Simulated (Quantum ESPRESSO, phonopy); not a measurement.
## Al: pressure against volume, fitted and tested on a withheld row

System: Al, 1 Al in the cell, space group Fm-3m. From the study “Grüneisen parameters and expansion of Al (Fm-3m)”.

Method: DFT PBE+D3(BJ), scalar-relativistic, plane waves, GBRV ultrasoft pseudopotentials (Quantum ESPRESSO 7.5). Settings shared by all rows: cutoff 40 Ry. The q-mesh is coarse, and the expansion can converge slowly with it.

The table, with one value held back:

| volume (Å³/atom) | pressure (GPa) |
| --- | --- |
| 15.318 | 2.827 |
| 15.554 | 1.357 |
| 15.791 | ? |
| 16.028 | -1.241 |
| 16.265 | -2.386 |
| 16.581 | -3.769 |

**Question.** Fit the rows given and predict the pressure at volume = 15.791 Å³/atom.

**Law.** The bulk modulus is B = −dP/d ln V, and it changes with volume, so the pressure is fitted as a parabola in u = ln(V/16.028). In symbols, P = c0 + c1 u + c2 u², with pressure in GPa.

**Fit.** Least squares on 5 rows gives c0 = -1.24226, c1 = -80.9826 and c2 = 193.211.

| volume (Å³/atom) | u | computed | fit | computed − fit |
| --- | --- | --- | --- | --- |
| 15.318 | -0.045309 | 2.827 | 2.8236 | 0.0034 |
| 15.554 | -0.030019 | 1.357 | 1.3629 | -0.0059 |
| 16.028 | 0 | -1.241 | -1.2423 | 0.0013 |
| 16.265 | 0.014678 | -2.386 | -2.3893 | 0.0033 |
| 16.581 | 0.03392 | -3.769 | -3.7669 | -0.0021 |

At V = 16.028, where u = 0, the slope gives B = −dP/d ln V = 81 GPa. The fit crosses zero pressure at u = -0.0148, V = 15.79 Å³/atom.

**Prediction.** At volume = 15.791 Å³/atom, u = -0.014897, so the law predicts 0.0070 GPa. The computed value is 0.004 GPa, 0.0030 below the prediction. The row lies between fitted rows, so this is an interpolation. The miss is about equal to the rms residual of the fit, 0.0036.

Measured cost of this study's runs, whether or not they are used above (Quantum ESPRESSO's pw.x, PBE+D3(BJ), Al, cutoff 40 Ry), all on 8 MPI ranks of Intel Xeon Platinum 8488C (Sapphire Rapids), shared host:

| run | atoms | k-mesh | supercell | runs | wall time |
| --- | --- | --- | --- | --- | --- |
| SCF | 1 | 8×8×8 | – | 1 | 1.6 s |
| cell relaxation | 1 | 16×16×16 | – | 1 | 4.3 s |
| SCF | 1 | 16×16×16 | – | 6 | 2 to 2.3 s each |
| SCF | 27 in the unit cell | 5×5×5 | 3×3×3 | 6 | 73 s to 2.2 min each |

[Hosts, paths, dates, database ids (printed as entryN), source tags and the programs' standing remarks are cut or masked in the printed files.]

[A step with changed settings may run another functional than the one named; its input shows which.]
